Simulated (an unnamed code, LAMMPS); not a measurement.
**What do other settings change for liquid Zn38Se23S15 at 1870 K (76 atoms)?**

Density of this cell: 4.69 g/cm³. The cell holds 76 atoms: 38 Zn, 23 Se and 15 S. Cell: a = 11.922 Å, b = 11.922 Å, c = 11.922 Å, α = 90.0°, β = 90.0°, γ = 90.0°. 76 atoms (38 Zn, 23 Se, 15 S) placed at random at 4.69 g/cm³, melted at 2500 K for 10 ps at fixed volume with the Stillinger-Weber II-VI potential (Zhou et al., Phys. Rev. B 88, 085309 (2013)). Snapshot at the end of a hold of 5 ps at 1870 K and fixed volume.

Geometry: as built.

Reference run: Kohn-Sham DFT, PBE, PAW (set soft_2), plane waves (unnamed code), cutoff 420 eV, Γ point, gaussian smearing of 0.025 eV.

- r.m.s. force component: 0.6652 eV/Å
- pressure: -1.646 GPa
- spacing of highest filled and lowest empty level: 0.0317 eV
- SCF cycles: 16
- time: 63 s on 4 threads of Arm Neoverse V1, shared host

Variants, in no order:
A. JTH PAW set (1080 eV)
B. functional PBEsol
C. support functions high
D. cutoff 350 eV
E. cutoff 200 eV

Q: Order the variants from the smallest to the largest r.m.s. change of the forces.

C, D, A, B, E.

```csv
variant,"Δ force, r.m.s. (meV/Å)",share of r.m.s. force (%)
C. support functions high,0.376,0.0565
D. cutoff 350 eV,2.39,0.359
A. JTH PAW set (1080 eV),4.67,0.702
B. functional PBEsol,51.3,7.70
E. cutoff 200 eV,87.6,13.2
```

[Logs are printed without paths, hosts, clocks, repeated set-up lines and the standing remarks that a program may print on its own settings, such as how far it seeks lower states.]

[Hosts, paths, dates, database ids (printed as entryN), source tags and the programs' standing remarks are cut or masked in the printed files.]
